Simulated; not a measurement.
**NaCl (Fm-3m), small polaron or free hole**

Question: is an added hole in NaCl (Fm-3m) a free carrier or a small polaron? The trial puts it on a pair of Cl atoms pulled together. The model is a cell of 128 host atoms; several levels of theory are compared, with their cost.

Main program and level: unnamed code; plane-wave PAW DFT, PBE0; relaxation of all atoms of a supercell at fixed charge in a uniform background; PAW set soft_1.

Most raw output is cut from this account.

In doubt: the hybrid run may have settled on a false gap or state (step 2), so the values of those runs are not to be relied on; a hybrid run on one k-point (steps 2, 4), which bears on gaps, levels and energies.

**1. Starting point**

The cell holds 128 atoms: 64 Na and 64 Cl. Its edges and angles: a = 15.845 Å, b = 15.845 Å, c = 15.845 Å, α = 60.0°, β = 60.0°, γ = 60.0°. It derives from NaCl (space group Fm-3m). Nearest the centre at fractional (0.250, 0.625, 0.375): Cl52 at 1.31 Å, Cl20 at 1.31 Å, Na59 at 1.98 Å, Na53 at 1.98 Å, Na51 at 3.43 Å, Cl50 at 3.43 Å, Na83 at 3.43 Å, Cl28 at 3.43 Å. The cell carries charge +1.

Screening for the image-charge correction: ε∞ = 2.56, ε0 = 6.02, computed on the host (DFPT, PBEsol).

The cell's shortest repeat is 15.8 Å.

The centre named in tables marks the trial (a pair of Cl atoms pulled together), and distances without another origin count from it. The distances above are those of the displaced start.

**2. Relaxation with the hole, PBE0**

Semilocal functionals spread an added carrier through self-interaction, so the relaxation is made with exact exchange mixed in. The share of exact exchange was chosen, not fitted; 1/ε∞ of the host is 0.39. A carrier doesn't trap itself from the perfect lattice, where equivalent sites compete, so the atoms around the trial site start displaced and the spin starts there. The total moment is locked to that of one carrier.

The input, qp1_M1_trap.hrelax/input.yaml:

```yaml
crystal:
  lattice:
    - [0.0, 11.20384254, 11.20384254]
    - [11.20384254, 0.0, 11.20384254]
    - [11.20384254, 11.20384254, 0.0]
  atoms:
    - { symbol: Na, position: [0.0, 0.0, 0.0] }
    - { symbol: Cl, position: [0.125, 0.125, 0.125] }
    - { symbol: Na, position: [0.0, 0.0, 0.25] }
[... 1 atom line left out ...]
    - { symbol: Na, position: [0.0, 0.0, 0.5] }
[... 6 atom lines left out ...]
    - { symbol: Cl, position: [0.125, 0.375, 0.375] }
[... 1 atom line left out ...]
    - { symbol: Cl, position: [0.125, 0.375, 0.625] }
[... 3 atom lines left out ...]
    - { symbol: Cl, position: [0.125, 0.625, 0.125] }
[... 1 atom line left out ...]
    - { symbol: Cl, position: [0.167039, 0.625, 0.375], spin: 0.5 }
    - { symbol: Na, position: [0.0, 0.5, 0.5] }
    - { symbol: Cl, position: [0.125, 0.625, 0.625] }
    - { symbol: Na, position: [0.0, 0.5, 0.75] }
[... 2 atom lines left out ...]
    - { symbol: Cl, position: [0.125, 0.875, 0.125] }
    - { symbol: Na, position: [0.0, 0.75, 0.25] }
    - { symbol: Cl, position: [0.125, 0.875, 0.375] }
    - { symbol: Na, position: [0.0, 0.75, 0.5] }
[... 3 atom lines left out ...]
    - { symbol: Na, position: [0.25, 0.0, 0.0] }
[... 1 atom line left out ...]
    - { symbol: Na, position: [0.25, 0.0, 0.25] }
[... 6 atom lines left out ...]
    - { symbol: Cl, position: [0.375, 0.375, 0.125] }
[... 1 atom line left out ...]
    - { symbol: Cl, position: [0.375, 0.375, 0.375] }
    - { symbol: Na, position: [0.25, 0.25, 0.5] }
    - { symbol: Cl, position: [0.375, 0.375, 0.625] }
    - { symbol: Na, position: [0.25, 0.25, 0.75] }
[... 2 atom lines left out ...]
    - { symbol: Cl, position: [0.375, 0.625, 0.125] }
    - { symbol: Na, position: [0.25, 0.5, 0.25] }
    - { symbol: Cl, position: [0.332961, 0.625, 0.375], spin: 0.5 }
    - { symbol: Na, position: [0.25, 0.5, 0.5] }
    - { symbol: Cl, position: [0.375, 0.625, 0.625] }
    - { symbol: Na, position: [0.25, 0.5, 0.75] }
[... 1 atom line left out ...]
    - { symbol: Na, position: [0.25, 0.75, 0.0] }
    - { symbol: Cl, position: [0.375, 0.875, 0.125] }
    - { symbol: Na, position: [0.25, 0.75, 0.25] }
    - { symbol: Cl, position: [0.375, 0.875, 0.375] }
    - { symbol: Na, position: [0.25, 0.75, 0.5] }
[... 12 atom lines left out ...]
    - { symbol: Cl, position: [0.625, 0.375, 0.125] }
    - { symbol: Na, position: [0.5, 0.25, 0.25] }
    - { symbol: Cl, position: [0.625, 0.375, 0.375] }
    - { symbol: Na, position: [0.5, 0.25, 0.5] }
[... 3 atom lines left out ...]
    - { symbol: Na, position: [0.5, 0.5, 0.0] }
    - { symbol: Cl, position: [0.625, 0.625, 0.125] }
    - { symbol: Na, position: [0.5, 0.5, 0.25] }
    - { symbol: Cl, position: [0.625, 0.625, 0.375] }
    - { symbol: Na, position: [0.5, 0.5, 0.5] }
[... 3 atom lines left out ...]
    - { symbol: Na, position: [0.5, 0.75, 0.0] }
[... 1 atom line left out ...]
    - { symbol: Na, position: [0.5, 0.75, 0.25] }
[... 24 atom lines left out ...]
    - { symbol: Cl, position: [0.875, 0.625, 0.375] }
[... 1 atom line left out ...]
    - { symbol: Cl, position: [0.875, 0.625, 0.625] }
[... 5 atom lines left out ...]
    - { symbol: Cl, position: [0.875, 0.875, 0.375] }
[... 3 atom lines left out ...]
    - { symbol: Cl, position: [0.875, 0.875, 0.875] }
  host:
    repeats: [4, 4, 4]
    atoms:
      - { symbol: Na, position: [0.0, 0.0, 0.0] }
      - { symbol: Cl, position: [0.5, 0.5, 0.5] }
total_charge: 1
basis:
  ecutwfc: 420
  xc_grid: 2
hamiltonian:
  xc: pbe0
  pseudopotentials: { kind: paw, paw: { folder: soft_1 } }
kpoints:
  mp_grid: { grid: [1, 1, 1] }
magnetization:
  spin_polarized: true
  initial_magnetization: 1
  spin_locking: { lock_magnetization: hard }
scf:
  occupations: { method: fixed }
  max_iter: 60
output:
  forces: true
  charged_corrections:
    epsilon: 2.56
    static_epsilon: 6.02
    defect_position: [0.25, 0.625, 0.375]
relax:
  f_tol: 0.03
  max_steps: 45
  random_displacement: { amplitude: 0.02, seed: 9163 }
checkpoint:
  write: "../qp1_M1_trap.hrelax.run"
  compress: false
  write_wavefunctions: true
  write_every: 100000
```

Command:

```sh
dft run input.yaml --threads 10 --pin off --max-ram 65945MiB --backend cuda --events-out ev --progress --plain --runs-dir out
```

Elapsed: 2.9 min, on 1 × NVIDIA H100 80GB HBM3 with 10 threads of AMD EPYC 7R13 (Zen 3), shared host; peak memory 4.1 GiB; 5.2 min of CPU time.

The steps of the relaxation:

```tsv
step	energy less that of the first step (eV)	largest force component (eV/Å)
1	0.0000	1.8596
2	-0.9881	0.8808
3	-1.2461	0.3068
4	-1.3050	0.0321
5	-1.3050	0.0320
6	-1.3063	0.0596
7	-1.3070	0.0253
8	-1.3070	0.0253
```

The atoms that moved most (Å, from the sites as typed, ahead of the random displacement, the mean shift of all atoms taken out):

```tsv
atom	dx	dy	dz	length
Na59	-0.004	-0.289	0.289	0.409
Na53	-0.004	0.289	-0.289	0.409
Na91	0.000	-0.030	0.161	0.164
Na21	0.000	0.030	-0.161	0.164
Na85	0.000	0.161	-0.030	0.164
Na27	0.000	-0.160	0.031	0.163
Na29	0.097	0.046	0.045	0.116
Na61	0.096	-0.046	-0.046	0.116
```

The moves above count from the input, in which the atoms at the trial site were already displaced.

Neighbours of the ideal centre at the end:

```tsv
atom	distance (Å)
Cl20	1.342
Cl52	1.344
Na53	2.389
Na59	2.390
Cl28	3.463
Cl22	3.463
Na51	3.468
Na83	3.470
Cl44	3.472
Na29	3.472
Cl50	3.472
Na61	3.473
```

Largest moments: 0.42 μB on Cl52, 0.42 μB on Cl20 and 0.00 μB on Cl116. The sizes of the moments in the atoms' spheres add to about 0.9 μB, shared by 2.1 atoms in effect, 97 % of it within 3.2 Å of the largest: the carrier is localised at or next to the trial site.

**3. The states that it is compared with**

Its energy has a meaning only beside the cell without the carrier and the carrier left in the undistorted cell, under the same functional.

Times on 1 × NVIDIA H100 80GB HBM3 with 10 threads of AMD EPYC 7R13 (Zen 3), shared host:

```tsv
charge	start	kind	largest moment on one atom (μB)	time
0	ideal sites	relaxation	-	13 s
+1	ideal sites	single point, state in doubt	0.01	33 s
```

Distances from Cl52, which holds the largest moment, without and with the hole:

```tsv
atom	without (Å)	with (Å)	change (Å)
Cl20	3.96	2.69	-1.27
Na59	2.80	2.74	-0.06
Na53	2.80	2.74	-0.06
Na85	2.80	3.44	0.64
Na83	2.80	2.96	0.16
Na61	2.80	2.95	0.15
Na91	2.80	3.44	0.64
```

The hole binds Cl52 and Cl20 into a pair, 3.96 Å apart without it and 2.69 Å with it.

**4. States in the gap, PBE0**

A single point on the relaxed atoms asks for the levels and how far each is spread.

The input, qp1_M1_trap.hyb/input.yaml:

```yaml
crystal:
  checkpoint: "../qp1_M1_trap.hrelax.run"
  host: checkpoint
total_charge: 1
basis:
  ecutwfc: 420
  xc_grid: 2
hamiltonian:
  xc: pbe0
  pseudopotentials: { kind: paw, paw: { folder: soft_1 } }
kpoints:
  mp_grid: { grid: [1, 1, 1] }
magnetization:
  spin_polarized: true
  initial_magnetization: 1
  spin_locking: { lock_magnetization: hard }
scf:
  occupations: { method: fixed }
  max_iter: 60
output:
  forces: true
  charged_corrections:
    epsilon: 2.56
    static_epsilon: 6.02
    defect_position: [0.25, 0.625, 0.375]
  eigenvalues: true
  eigenstates: { localisation: true }
  populations: true
  efg: {}
  write_density: true
  write_potential: true
  volumetric_format: npy
checkpoint:
  read: "../qp1_M1_trap.hrelax.run"
  write: "../qp1_M1_trap.hyb.run"
  compress: false
  write_wavefunctions: true
  write_every: 100000
```

Wall time 41 s (1 × NVIDIA H100 80GB HBM3 with 10 threads); peak memory 3.6 GiB.

From eigenstates.tsv, first k-point; energies on the run's zero. The participation number counts the atoms that a state is spread over, of 128; bands count from 0.

```tsv
spin	band	energy (eV)	occupation	participation	largest share on	share
down	505	-0.291	1.00	31.3	Cl30	0.06
down	506	-0.291	1.00	29.1	Cl4	0.06
down	507	-0.287	1.00	34.8	Cl62	0.04
down	508	-0.165	1.00	53.9	Cl102	0.03
down	509	-0.163	1.00	61.1	Cl128	0.03
down	510	-0.162	1.00	57.6	Cl72	0.03
down	511	2.039	0.00	2.4	Cl20	0.46
down	512	7.087	0.00	120.7	Na21	0.01
down	513	8.474	0.00	59.5	Cl52	0.04
down	514	8.490	0.00	55.6	Na21	0.04
down	515	8.585	0.00	79.9	Cl14	0.02
up	506	-0.292	1.00	31.1	Cl30	0.06
up	507	-0.291	1.00	29.1	Cl4	0.06
up	508	-0.287	1.00	34.8	Cl62	0.04
up	509	-0.164	1.00	55.1	Cl128	0.03
up	510	-0.163	1.00	60.8	Cl128	0.03
up	511	-0.163	1.00	57.1	Cl72	0.03
up	512	7.079	0.00	119.5	Na21	0.02
up	513	8.417	0.00	46.4	Na85	0.05
up	514	8.435	0.00	54.4	Cl20	0.05
up	515	8.579	0.00	79.6	Cl14	0.02
up	516	8.595	0.00	77.1	Na117	0.03
```

Under PBE0 at the zone centre alone, the highest filled state is spin down, spread over 58 of 128 atoms, and the lowest empty one, 2.20 eV above it, is spin down, spread over 2 of 128 atoms.

Valence electrons by atom (Löwdin), nearest atoms first, with the excess over far atoms of the same element, which can also hold differences between inequivalent host sites (the log counts sites from 0):

```tsv
atom	distance from the centre (Å)	electrons	excess
Cl20	1.34	7.314	-0.361
Cl52	1.34	7.314	-0.361
Na53	2.39	8.295	0.006
Na59	2.39	8.295	0.006
Cl28	3.46	7.678	0.003
Cl22	3.46	7.677	0.003
Na51	3.47	8.288	0.000
Na83	3.47	8.288	0.000
```

The largest moments in the atoms' spheres: Cl52 0.42, Cl20 0.42, Cl116 0.00, Cl84 0.00, Cl124 0.00, Cl118 0.00 μB.

Contact couplings A = (2/3) μ0 ge μB gN μN ρs / (2S h), for each element's most abundant magnetic isotope:

```tsv
atom	isotope	distance from the centre (Å)	contact spin density (e/Å³)	A (MHz)
Cl20	35Cl	1.34	0.968	62.9
Cl52	35Cl	1.34	0.967	62.9
Na53	23Na	2.39	-0.0198	-3.5
Na59	23Na	2.39	-0.0198	-3.5
Na29	23Na	3.47	-0.00452	-0.8
Na61	23Na	3.47	-0.00452	-0.8
Na51	23Na	3.47	-0.00443	-0.8
Na83	23Na	3.47	-0.00443	-0.8
Cl28	35Cl	3.46	-0.00796	-0.5
Cl22	35Cl	3.46	-0.00793	-0.5
```

Spin density in the ac plane at fractional y = 0.625, through the centre, with atoms of Cl within 0.45 Å of it.

Values in e/Å³, 13 rows by 16 columns, each cell a mean:
```
0.00 0.00 0.00 0.00 0.00 0.00 0.00 0.00 0.00 0.00 0.00 0.00 0.00 0.00 0.00 0.00
0.00 0.00 0.00 0.00 0.00 0.00 0.00 0.00 0.00 0.00 0.00 0.00 0.00 0.00 0.00 0.00
0.00 0.00 0.00 0.00 0.00 0.00 0.00 0.00 0.00 0.00 0.00 0.00 0.00 0.00 0.00 0.00
0.00 0.00 0.00 0.00 0.00 0.00 0.00 0.00 0.00 0.00 0.00 0.00 0.00 0.00 0.00 0.00
0.00 0.00 0.00 0.00 0.00 0.00 0.00 0.00 0.00 0.00 0.00 0.00 0.00 0.00 0.00 0.00
0.00 0.00 0.00 0.00 0.00 0.00 0.00 0.00 0.00 0.00 0.00 0.00 0.00 0.00 0.00 0.00
0.00 0.00 0.00 0.00 0.00 0.00 0.00 0.00 0.00 0.00 0.00 0.00 0.00 0.00 0.00 0.00
0.00 0.07 0.08 0.07 0.09 0.08 0.05 0.00 0.00 0.00 0.00 0.00 0.00 0.00 0.00 0.00
0.00 0.04 0.10 0.12 0.05 0.11 0.10 0.01 0.00 0.00 0.00 0.00 0.00 0.00 0.00 0.00
0.00 0.00 0.00 0.00 0.00 0.00 0.00 0.00 0.00 0.00 0.00 0.00 0.00 0.00 0.00 0.00
0.00 0.00 0.00 0.00 0.00 0.00 0.00 0.00 0.00 0.00 0.00 0.00 0.00 0.00 0.00 0.00
0.00 0.00 0.00 0.00 0.00 0.00 0.00 0.00 0.00 0.00 0.00 0.00 0.00 0.00 0.00 0.00
0.00 0.00 0.00 0.00 0.00 0.00 0.00 0.00 0.00 0.00 0.00 0.00 0.00 0.00 0.00 0.00
```
Columns run along a (15.8 Å), rows up along c (15.8 Å). Atoms in or near the plane, at fractional coordinates: Cl at (0.13, 0.13), Cl at (0.16, 0.38), Cl at (0.12, 0.63), Cl at (0.13, 0.88), Cl at (0.38, 0.12), Cl at (0.33, 0.38), Cl at (0.37, 0.62), Cl at (0.38, 0.87), Cl at (0.62, 0.13), Cl at (0.62, 0.37), Cl at (0.63, 0.62), Cl at (0.63, 0.87), Cl at (0.87, 0.13), Cl at (0.88, 0.37) and more.

Electrostatic potential energy in the ac plane at fractional y = 0.625, through the centre, with atoms of Cl within 0.45 Å of it. With pseudopotentials it is smooth inside the atoms' cores, unlike the true potential.

Values in eV, 13 rows by 16 columns, each cell a mean:
```
  7  -1   5   7   7   0   5   7   7   0   5   7   7  -1   5   7
  7 -21 -27   5   7 -22 -27   6   7 -21 -27   5   7 -22 -27   6
  7   5  -4   6   7   5  -5   6   7   5  -5   5   7   5  -4   6
  7   5   7   7   7   6   7   7   7   6   7   7   7   6   7   7
  6 -24 -19   6   6 -23 -16   7   6 -22 -18   6   7 -19 -19   6
  7   1 -13   5   7  -1 -17   5   7   0 -15   4   7   1 -17   3
  7   7   7   7   6   7   7   7   7   7   7   7   7   7   7   7
  6  -1 -23  -2  -9 -19   3   7   6 -19  -7   7   6 -15 -11   6
  7   5 -18 -17   0 -24  -7   6   7  -9 -23   5   7  -4 -25   2
  7   7   7   6   7   7   6   7   7   7   7   7   7   7   7   7
  6 -11  -3   7   7  -7   0   7   6 -12  -1   7   6 -10  -1   7
  7 -12 -29   4   7 -15 -30   4   7 -16 -27   6   7 -14 -29   5
  7   7   5   7   7   7   3   6   7   7   5   7   7   7   4   7
```
Columns run along a (15.8 Å; values clipped at the 3rd and 97th percentile), rows up along c (15.8 Å). Atoms in or near the plane, at fractional coordinates: Cl at (0.13, 0.13), Cl at (0.16, 0.38), Cl at (0.12, 0.63), Cl at (0.13, 0.88), Cl at (0.38, 0.12), Cl at (0.33, 0.38), Cl at (0.37, 0.62), Cl at (0.38, 0.87), Cl at (0.62, 0.13), Cl at (0.62, 0.37), Cl at (0.63, 0.62), Cl at (0.63, 0.87), Cl at (0.87, 0.13), Cl at (0.88, 0.37) and more.

Valence density in the ac plane at fractional y = 0.625, through the centre, with atoms of Cl within 0.45 Å of it. It is the smooth field of the valence electrons, not physical close to the nuclei.

Ten even steps from '0' (0.0 e/Å³) to '9' (1.6 e/Å³), each cell a mean:
```
00011000000000100000000000000000000011000000
00257631000002565310000024653100001257631000
00279687200002796862000027968620000279686200
00026889510000278895100002688951000026889510
00000234210000012443100000124431000001234210
00000000000000000000000000000000000000000000
00011000000000000000000000000000000000000000
01257631000002464210000025653100000145531000
00279686200002796852000027968620000269787200
00026889510000378895100002688951000026879620
00000233210000013553100000124431000001245310
00000000000000000000000000000000000000000000
00000100000011000000000001000000000011000000
00012675210146641000000135652100000246641000
00002786752259677200000038968510000169677300
00000378983125889510000013789941000025889620
00000012442000134310000000124421000000234310
00000000000000000000000000000000000000000000
00011000000000000000000011100000000011000000
00257641000002465310000136763100000257631000
00269587300002796862000038858620000279686200
00025889510000278895100002689841000026889510
00000133210000012443100000123321000001234210
00000000000000000000000000000000000000000000
```
Columns run along a (15.8 Å), rows up along c (15.8 Å). Atoms in or near the plane, at fractional coordinates: Cl at (0.13, 0.13), Cl at (0.16, 0.38), Cl at (0.12, 0.63), Cl at (0.13, 0.88), Cl at (0.38, 0.12), Cl at (0.33, 0.38), Cl at (0.37, 0.62), Cl at (0.38, 0.87), Cl at (0.62, 0.13), Cl at (0.62, 0.37), Cl at (0.63, 0.62), Cl at (0.63, 0.87), Cl at (0.87, 0.13), Cl at (0.88, 0.37) and more.

Uncorrected and at zero smearing, the relaxed cell lies 0.37 eV below the carrier in the undistorted cell.

This is not yet the binding energy: the image correction is missing, and with exact exchange at one k-point the spread carrier of the reference is itself shifted by a finite-cell term.

[end of part 1 of 2]

[Logs are printed without paths, hosts, clocks, repeated set-up lines and the standing remarks that a program may print on its own settings, such as how far it seeks lower states.]

[Hosts, paths, dates, database ids (printed as entryN), source tags and the programs' standing remarks are cut or masked in the printed files.]

[For some hosts the program warned that the k-mesh of the response run may be too coarse for force constants and the static dielectric constant; such warnings are not shown here.]
